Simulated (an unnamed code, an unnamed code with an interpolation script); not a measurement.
# GeSe (Pnma): what limits a Wannier interpolation of GW

How do the Wannier model and the GW settings move the interpolated bands of GeSe (Pnma)?

Method: maximally localised Wannier functions, LDA, plane waves, PAW, in the unnamed code.

The database entry behind the starting cell differs from later determinations by our own check (about 0.3 % short), so it need not match the best structure at ambient conditions.

### Step 1. The structure

The structure is orthorhombic, space group Pnma (No. 62). Conventional cell: a = 10.790 Å, b = 3.820 Å, c = 4.380 Å, α = 90.00°, β = 90.00°, γ = 90.00°. Nearest to Ge lie 3 Se at 2.54 to 2.58 Å. Nearest to Se lie 3 Ge at 2.54 to 2.58 Å. Farther neighbours and most contacts between anions are not listed.

Coordinates:

```cif
data_structure
_symmetry_space_group_name_H-M 'P 1'
_symmetry_Int_Tables_number 1
_cell_length_a 10.7900
_cell_length_b 3.8200
_cell_length_c 4.3800
_cell_angle_alpha 90.000
_cell_angle_beta 90.000
_cell_angle_gamma 90.000
_cell_volume 180.53
loop_
_atom_site_label
_atom_site_type_symbol
_atom_site_fract_x
_atom_site_fract_y
_atom_site_fract_z
_atom_site_occupancy
Ge1 Ge 0.12100 0.75000 0.89400 1
Ge2 Ge 0.62100 0.75000 0.60600 1
Ge3 Ge 0.37900 0.25000 0.39400 1
Ge4 Ge 0.87900 0.25000 0.10600 1
Se5 Se 0.85200 0.75000 0.49700 1
Se6 Se 0.35200 0.75000 0.00300 1
Se7 Se 0.64800 0.25000 0.99700 1
Se8 Se 0.14800 0.25000 0.50300 1
```

The cell and positions come from the Crystallography Open Database and are kept as given unless a step says otherwise. The default PAW set here is soft_2. Its files were made with PBE.

### Step 2. Wannier model on 4×12×8

Localised functions give a small Hamiltonian that interpolates between mesh points at no cost.

The input, input.yaml:

```yaml
crystal:
  lattice:
    - [10.79, 0.0, 0.0]
    - [0.0, 3.82, 0.0]
    - [0.0, 0.0, 4.38]
  atoms:
    - { symbol: Ge, position: [0.121, 0.75, 0.894] }
    - { symbol: Ge, position: [0.621, 0.75, 0.606] }
    - { symbol: Ge, position: [0.379, 0.25, 0.394] }
    - { symbol: Ge, position: [0.879, 0.25, 0.106] }
    - { symbol: Se, position: [0.852, 0.75, 0.497] }
    - { symbol: Se, position: [0.352, 0.75, 0.003] }
    - { symbol: Se, position: [0.648, 0.25, 0.997] }
    - { symbol: Se, position: [0.148, 0.25, 0.503] }
kpoints:
  mp_grid: { grid: [2, 6, 4] }
hamiltonian:
  xc: lda
scf:
  occupations: { method: fixed }
  n_extra_bands: 96
output:
  wannier:
    kmesh: [4, 12, 8]
    projections:
      - { species: Ge, l: s, shell: 4 }
      - { species: Ge, l: p, shell: 4 }
      - { species: Se, l: p, shell: 4 }
    minimise: true
    write_hr: true
    seedname: w
    conv_tol: 1.0e-06
    max_iter: 20000
    stability_check: false
    disentanglement:
      window: [-0.71, 16.61]
      frozen_window: [-0.71, 11.75]
      conv_tol: 1.0e-08
```

Started as:

```bash
> dft run input.yaml --threads 16 --pin off --max-ram 64512MiB --backend cuda --events-out ev --progress --plain --runs-dir out --devices 1 --max-vram 157GiB
```

Numbers of over 12 decimals in the logs are rounded to 6 here.

Log:

```text
scf.n_extra_bands = 96 over 60 filled bands (N_el = 120.0): the run solves 156 bands
GPUs: using 1 of 1 available (devices: 1).
Engine: dft, aarch64-unknown-linux-gnu
Pseudopotentials: kind: paw
Pseudopotential: Ge, paw, valence charge 14, recommended cutoff 420 eV (normal), Ge.paw
Pseudopotential: Se, paw, valence charge 16, recommended cutoff 420 eV (normal), Se.paw
Functional definition: SPW92
  exchange = slater_x
  correlation = pw_c
concurrent solve slots: 12 of 16 are kept, ahead of what memory takes: no pass of the eigensolver takes more rounds on 12
[...]
Crystal: 8 atoms, lattice volume = 180.534 Å³
Basis set: ecut = 420 eV, 3547 PW (Γ)
Bands: 156, of which v1, the nominal top of the filled ones, is band 60 counted from 1 (59 counted from 0)
Symmetry: 8 space group operations
Space group: Pnma (ITA 62), of the structure as read, at distance tolerance 5.7e-5 Å
k-points: 24 of 48
Non-local potential: Ge, projectors of the file, l = 0: 2, l = 1: 2, l = 2: 3, l = 3: 1
Non-local potential: Se, projectors of the file, l = 0: 2, l = 1: 2, l = 2: 3, l = 3: 1
PAW form: soft (Blöchl's): semilocal exchange-correlation on the pseudo side does not see the compensation charge
PAW frozen core: Ge, regenerated for the run's functional, and the local potential with it (the file was generated under x = pbe(κ = 0.804, μ = 0.219515), c = pbe(β = 0.066725))
PAW frozen core: Se, regenerated for the run's functional, and the local potential with it (the file was generated under x = pbe(κ = 0.804, μ = 0.219515), c = pbe(β = 0.066725))
PAW one-centre angular grid: Ge, 590 points (default); XC on 64 Gauss nodes
PAW one-centre angular grid: Se, 590 points (default); XC on 64 Gauss nodes
Initial density: superposition of atomic densities (neutral atoms: chi_scale 0, normalization atom), corrected by the library's trained network
Initial wavefunctions: pseudopotential atomic-orbital guess
[...]
Functional: x = slater, c = lda
SCF iter   1: F=—  HF=-38397.619398 eV  |F-HF|=—  |Δ(HF+E_count)|=         —  Δρ=4.48e-3  dr2=2.12e-2  ethr=1.77e-3  ⟨swp⟩=4.2  Hψ=12351  notcnv=0  defer=2176
preconditioner: auto → Resta (q_TF=auto, 2.549 Å⁻¹)  ε∞=1.5  [insulator: Δε(μ)=0.663 eV  Ē_g=33.661 eV  n_scr=56 (ndim 8)  ℏωp=24.7 eV  f_vac=0.000  ε∞_Penn≈1.5]
SCF iter   2: F=—  HF=-38397.610753 eV  |F-HF|=—  |Δ(HF+E_count)|=   8.65e-3  Δρ=2.25e-3  dr2=3.98e-3  ethr=1.77e-5  ⟨swp⟩=3.0  Hψ=4926  notcnv=0  defer=2250
SCF iter   3: F=—  HF=-38397.609874 eV  |F-HF|=—  |Δ(HF+E_count)|=   8.79e-4  Δρ=5.38e-4  dr2=3.62e-4  ethr=3.32e-6  ⟨swp⟩=2.0  Hψ=2109  notcnv=0  defer=2250
SCF iter   4: F=—  HF=-38397.609849 eV  |F-HF|=—  |Δ(HF+E_count)|=   2.50e-5  Δρ=9.58e-5  dr2=2.52e-5  ethr=3.01e-7  ⟨swp⟩=2.7  Hψ=2948  notcnv=0  defer=2149
SCF iter   5: F=—  HF=-38397.609816 eV  |F-HF|=—  |Δ(HF+E_count)|=   3.27e-5  Δρ=3.60e-5  dr2=2.24e-6  ethr=2.10e-8  ⟨swp⟩=2.6  Hψ=3025  notcnv=0  defer=2149
SCF iter   6: F=—  HF=-38397.609816 eV  |F-HF|=—  |Δ(HF+E_count)|=   2.90e-7  Δρ=7.18e-6  dr2=1.24e-7  ethr=1.87e-9  ⟨swp⟩=2.0  Hψ=2555  notcnv=0  defer=2149
SCF iter   7: F=-38397.609816 eV  HF=-38397.609816 eV  |F-HF|=2.62e-10  |Δ(HF+E_count)|=   3.90e-8  Δρ=2.01e-6  dr2=5.14e-9  ethr=8.33e-11  ⟨swp⟩=11.4  Hψ=24249  notcnv=0
SCF 1 converged in 7 iterations: F = -38397.609816 eV  dr2 = 5.14e-9
[...]
concurrent solve slots: 12 of 16 are kept, ahead of what memory takes: no pass of the eigensolver takes more rounds on 12
[...]
NSCF: frozen V_eff on 24 k-points
[...]
NSCF: frozen V_eff on 109 k-points
[...]
SCF converged after 7 iterations
[...]
k-point 2: bands = [... 56 lower, 7.5181, 7.5181, 8.1432]
  k-point 23: bands = [... 56 lower, 7.0721, 7.0721, 7.0721]
Wannier search: line search 1 of at most 20000: gauge-dependent spread (as the search counts it) 14.3420510 Å², largest recent change 5.8e-1 Å² against conv_tol 1.0e-6 Å², 0 stops escaped
Wannier search: line search 100 of at most 20000: gauge-dependent spread (as the search counts it) 8.5417407 Å², largest recent change 9.7e-3 Å² against conv_tol 1.0e-6 Å², 0 stops escaped
Wannier search: line search 200 of at most 20000: gauge-dependent spread (as the search counts it) 8.3619386 Å², largest recent change 7.5e-5 Å² against conv_tol 1.0e-6 Å², 0 stops escaped
Wannier search: line search 300 of at most 20000: gauge-dependent spread (as the search counts it) 8.3606333 Å², largest recent change 5.0e-6 Å² against conv_tol 1.0e-6 Å², 0 stops escaped
Wannier search: line search 400 of at most 20000: gauge-dependent spread (as the search counts it) 8.3602655 Å², largest recent change 3.3e-6 Å² against conv_tol 1.0e-6 Å², 0 stops escaped
Wannier search: line search 500 of at most 20000: gauge-dependent spread (as the search counts it) 8.3599872 Å², largest recent change 3.1e-6 Å² against conv_tol 1.0e-6 Å², 0 stops escaped
Wannier search: line search 600 of at most 20000: gauge-dependent spread (as the search counts it) 8.3597803 Å², largest recent change 2.0e-6 Å² against conv_tol 1.0e-6 Å², 0 stops escaped
Wannier search: line search 700 of at most 20000: gauge-dependent spread (as the search counts it) 8.3596243 Å², largest recent change 1.4e-6 Å² against conv_tol 1.0e-6 Å², 0 stops escaped
```

It took 15 s on 1 × NVIDIA GB200 with 16 threads of Arm Neoverse V2, shared host; peak memory 2.1 GiB; 47 s of CPU time.

Reading the cycles: dr2 is the Hartree energy of the density residual (eV), the measure of convergence; HF is the Harris–Foulkes estimate of the energy, which meets the free energy F at convergence.

Numbers from this step:

| Property | Result |
| --- | --- |
| gauge-invariant spread | 60.50 Å² |
| diagonal spread | 0.1466 Å² |
| off-diagonal spread | 8.213 Å² |
| total spread | 68.86 Å² |
| least projectability | 0.3356 |
| localisation steps | 783 |
| disentanglement steps | 113 |
| r.m.s. interpolation error | 7.03e-4 eV |
| r.m.s. error near the gap | 9.93e-4 eV |

Near the gap the model misses directly solved bands by 1.0 meV r.m.s. and by 9 meV at most in the window tested. This tests the starting bands, not the corrections carried with them.

### Step 3. Wannier model on 2×6×4

Changes to input.yaml since step 2:

```diff
@@ -23,3 +23,3 @@
   wannier:
-    kmesh: [4, 12, 8]
+    kmesh: [2, 6, 4]
     projections:
```

Log:

```text
[...]
GPUs: using 1 of 1 available (devices: 1).
[...]
Crystal: 8 atoms, lattice volume = 180.534 Å³
Basis set: ecut = 420 eV, 3547 PW (Γ)
Bands: 156, of which v1, the nominal top of the filled ones, is band 60 counted from 1 (59 counted from 0)
Symmetry: 8 space group operations
[...]
k-points: 24 of 48
[...]
SCF iter   1: F=—  HF=-38397.619398 eV  |F-HF|=—  |Δ(HF+E_count)|=         —  Δρ=4.48e-3  dr2=2.12e-2  ethr=1.77e-3  ⟨swp⟩=4.2  Hψ=12351  notcnv=0  defer=2176
[...]
SCF iter   7: F=-38397.609816 eV  HF=-38397.609816 eV  |F-HF|=2.62e-10  |Δ(HF+E_count)|=   3.90e-8  Δρ=2.01e-6  dr2=5.14e-9  ethr=8.33e-11  ⟨swp⟩=11.4  Hψ=24249  notcnv=0
SCF 1 converged in 7 iterations: F = -38397.609816 eV  dr2 = 5.14e-9
[...]
NSCF: frozen V_eff on 24 k-points
[...]
SCF converged after 7 iterations
[...]
k-point 2: bands = [... 56 lower, 7.5181, 7.5181, 8.1432]
  k-point 23: bands = [... 56 lower, 7.0721, 7.0721, 7.0721]
[...]
```

Run time: 3.4 s. Hardware: 1 × NVIDIA GB200 with 16 threads; peak memory 1.3 GiB.

Numbers from this step:

```yaml
gauge_invariant_spread: 54.16 Å²
diagonal_spread: 0.1246 Å²
off_diagonal_spread: 8.659 Å²
total_spread: 62.95 Å²
least_projectability: 0.3396
localisation_steps: 264
disentanglement_steps: 38
r_m_s_interpolation_error: 0.008598 eV
r_m_s_error_near_the_gap: 0.01123 eV
```

Near the gap the model misses directly solved bands by 11.2 meV r.m.s. and by 74 meV at most in the window tested. This tests the starting bands, not the corrections carried with them.

Frozen up to 3.19 eV; above it the model need not follow the bands. Electronic bands along the path, in eV, zero at the valence-band top; v1 is the highest filled band, c1 the lowest empty one:

```csv
point,v4,v3,v2,v1,c1,c2,c3,c4
Γ,-1.29,-1.10,-0.81,-0.09,0.59,2.63,2.70,2.71
halfway,-1.69,-1.38,-0.67,-0.17,1.39,2.39,2.53,2.86
X,-1.60,-1.60,-0.39,-0.39,2.31,2.31,2.48,2.48
halfway,-1.78,-1.78,-0.51,-0.51,1.48,1.48,2.45,2.45
S,-1.62,-1.62,-1.62,-1.62,1.43,1.43,1.43,1.43
halfway,-1.54,-1.54,-1.47,-1.47,1.23,1.23,1.27,1.27
Y,-1.49,-1.49,-1.22,-1.22,1.10,1.10,1.14,1.14
halfway,-1.63,-0.77,-0.76,-0.59,1.03,1.10,1.93,2.49
Γ,-1.29,-1.10,-0.81,-0.09,0.59,2.63,2.70,2.71
halfway,-1.34,-1.01,-0.33,-0.23,0.99,1.46,2.05,2.39
Z,-1.04,-1.04,-0.41,-0.41,1.29,1.29,2.03,2.03
halfway,-0.79,-0.79,-0.44,-0.44,1.30,1.30,2.06,2.06
U,-0.65,-0.65,-0.51,-0.51,1.34,1.34,2.01,2.01
halfway,-1.63,-1.63,-1.22,-1.22,2.72,2.72,3.28,3.28
R,-1.48,-1.48,-1.48,-1.48,2.52,2.52,2.52,2.52
halfway,-1.95,-1.95,-1.44,-1.44,2.68,2.68,2.95,2.95
T,-2.26,-2.26,-1.55,-1.55,2.92,2.92,3.25,3.25
halfway,-1.62,-1.62,-0.80,-0.80,1.69,1.69,3.30,3.30
Z,-1.04,-1.04,-0.41,-0.41,1.29,1.29,2.03,2.03
jump to X,-1.60,-1.60,-0.39,-0.39,2.31,2.31,2.48,2.48
halfway,-1.34,-1.34,-0.62,-0.62,1.90,1.90,2.53,2.53
U,-0.65,-0.65,-0.51,-0.51,1.34,1.34,2.01,2.01
jump to Y,-1.49,-1.49,-1.22,-1.22,1.10,1.10,1.14,1.14
halfway,-2.07,-2.07,-1.02,-1.02,1.43,1.43,2.87,2.87
T,-2.26,-2.26,-1.55,-1.55,2.92,2.92,3.25,3.25
jump to S,-1.62,-1.62,-1.62,-1.62,1.43,1.43,1.43,1.43
```

The same for Kohn-Sham, solved directly:

```csv
point,v4,v3,v2,v1,c1,c2,c3,c4
Γ,-1.29,-1.10,-0.81,-0.09,0.59,2.63,2.70,2.71
X,-1.60,-1.60,-0.39,-0.39,2.31,2.31,2.48,2.48
S,-1.62,-1.62,-1.62,-1.62,1.43,1.43,1.43,1.43
Y,-1.49,-1.49,-1.22,-1.22,1.10,1.10,1.14,1.14
Γ,-1.29,-1.10,-0.81,-0.09,0.59,2.63,2.70,2.71
Z,-1.04,-1.04,-0.41,-0.41,1.29,1.29,2.03,2.03
U,-0.65,-0.65,-0.51,-0.51,1.34,1.34,2.01,2.01
R,-1.48,-1.48,-1.48,-1.48,2.52,2.52,2.52,2.52
T,-2.26,-2.26,-1.55,-1.55,2.92,2.92,3.24,3.24
Z,-1.04,-1.04,-0.41,-0.41,1.29,1.29,2.03,2.03
X,-1.60,-1.60,-0.39,-0.39,2.31,2.31,2.48,2.48
U,-0.65,-0.65,-0.51,-0.51,1.34,1.34,2.01,2.01
Y,-1.49,-1.49,-1.22,-1.22,1.10,1.10,1.14,1.14
T,-2.26,-2.26,-1.55,-1.55,2.92,2.92,3.24,3.24
```

### Step 4. A faulty Wannier input

Changes to input.yaml since step 3:

```diff
@@ -36,3 +36,3 @@
       window: [-0.71, 16.61]
-      frozen_window: [-0.71, 11.75]
+      frozen_window: [-0.71, 16.11]
       conv_tol: 1.0e-08
```

Log:

```text
scf.n_extra_bands = 96 over 60 filled bands (N_el = 120.0): the run solves 156 bands
GPUs: using 1 of 1 available (devices: 1).
Engine: dft, aarch64-unknown-linux-gnu
Pseudopotentials: kind: paw
Pseudopotential: Ge, paw, valence charge 14, recommended cutoff 420 eV (normal), Ge.paw
Pseudopotential: Se, paw, valence charge 16, recommended cutoff 420 eV (normal), Se.paw
Functional definition: SPW92
  exchange = slater_x
  correlation = pw_c
concurrent solve slots: 12 of 16 are kept, ahead of what memory takes: no pass of the eigensolver takes more rounds on 12
[...]
Crystal: 8 atoms, lattice volume = 180.534 Å³
Basis set: ecut = 420 eV, 3547 PW (Γ)
Bands: 156, of which v1, the nominal top of the filled ones, is band 60 counted from 1 (59 counted from 0)
Symmetry: 8 space group operations
Space group: Pnma (ITA 62), of the structure as read, at distance tolerance 5.7e-5 Å
k-points: 24 of 48
Non-local potential: Ge, projectors of the file, l = 0: 2, l = 1: 2, l = 2: 3, l = 3: 1
Non-local potential: Se, projectors of the file, l = 0: 2, l = 1: 2, l = 2: 3, l = 3: 1
PAW form: soft (Blöchl's): semilocal exchange-correlation on the pseudo side does not see the compensation charge
PAW frozen core: Ge, regenerated for the run's functional, and the local potential with it (the file was generated under x = pbe(κ = 0.804, μ = 0.219515), c = pbe(β = 0.066725))
PAW frozen core: Se, regenerated for the run's functional, and the local potential with it (the file was generated under x = pbe(κ = 0.804, μ = 0.219515), c = pbe(β = 0.066725))
PAW one-centre angular grid: Ge, 590 points (default); XC on 64 Gauss nodes
PAW one-centre angular grid: Se, 590 points (default); XC on 64 Gauss nodes
[...]
preconditioner: auto → Resta (q_TF=auto, 2.549 Å⁻¹)  ε∞=1.5  [insulator: Δε(μ)=0.663 eV  Ē_g=33.661 eV  n_scr=56 (ndim 8)  ℏωp=24.7 eV  f_vac=0.000  ε∞_Penn≈1.5]
SCF iter   2: F=—  HF=-38397.610753 eV  |F-HF|=—  |Δ(HF+E_count)|=   8.65e-3  Δρ=2.25e-3  dr2=3.98e-3  ethr=1.77e-5  ⟨swp⟩=3.0  Hψ=4926  notcnv=0  defer=2250
SCF iter   3: F=—  HF=-38397.609874 eV  |F-HF|=—  |Δ(HF+E_count)|=   8.79e-4  Δρ=5.38e-4  dr2=3.62e-4  ethr=3.32e-6  ⟨swp⟩=2.0  Hψ=2109  notcnv=0  defer=2250
SCF iter   4: F=—  HF=-38397.609849 eV  |F-HF|=—  |Δ(HF+E_count)|=   2.50e-5  Δρ=9.58e-5  dr2=2.52e-5  ethr=3.01e-7  ⟨swp⟩=2.7  Hψ=2948  notcnv=0  defer=2149
SCF iter   5: F=—  HF=-38397.609816 eV  |F-HF|=—  |Δ(HF+E_count)|=   3.27e-5  Δρ=3.60e-5  dr2=2.24e-6  ethr=2.10e-8  ⟨swp⟩=2.6  Hψ=3025  notcnv=0  defer=2149
SCF iter   6: F=—  HF=-38397.609816 eV  |F-HF|=—  |Δ(HF+E_count)|=   2.90e-7  Δρ=7.18e-6  dr2=1.24e-7  ethr=1.87e-9  ⟨swp⟩=2.0  Hψ=2555  notcnv=0  defer=2149
SCF iter   7: F=-38397.609816 eV  HF=-38397.609816 eV  |F-HF|=2.62e-10  |Δ(HF+E_count)|=   3.90e-8  Δρ=2.01e-6  dr2=5.14e-9  ethr=8.33e-11  ⟨swp⟩=11.4  Hψ=24249  notcnv=0
SCF 1 converged in 7 iterations: F = -38397.609816 eV  dr2 = 5.14e-9
[...]
concurrent solve slots: 12 of 16 are kept, ahead of what memory takes: no pass of the eigensolver takes more rounds on 12
[...]
NSCF: frozen V_eff on 24 k-points
[...]
concurrent solve slots: 13 of 16 are kept, ahead of what memory takes: no pass of the eigensolver takes more rounds on 13
[...]
NSCF: frozen V_eff on 26 k-points
[...]
SCF converged after 7 iterations
[...]
k-point 2: bands = [... 56 lower, 7.5181, 7.5181, 8.1432]
  k-point 23: bands = [... 56 lower, 7.0721, 7.0721, 7.0721]
WARN: one of the run's output files is refused, and neither it nor the files that depend on it are written in full: <dir> frozen window holds 31 > num_wann = 28 bands at ik = 0 (ik counts from 0, the k-points of the .win, .mmn and .eig files from 1)
```

Wall time 3.1 s (1 × NVIDIA GB200 with 16 threads); peak memory 1.3 GiB.

The run ended with an error after its SCF cycle had converged; no result of it is taken.

The fault put into this input: a frozen window with more states than functions.

(Continued in part 2 of 2.)

[Paths, hosts, dates, memory and timing lines, banners, echoed tables and standing remarks are left out of the program output.]

[Logs are printed without paths, hosts, clocks, repeated set-up lines and the standing remarks that a program may print on its own settings, such as how far it seeks lower states.]

[Runs of the session that timed out or met a known fault of the program may be left out.]

[Hosts, paths, dates, database ids (printed as entryN), source tags and the programs' standing remarks are cut or masked in the printed files.]
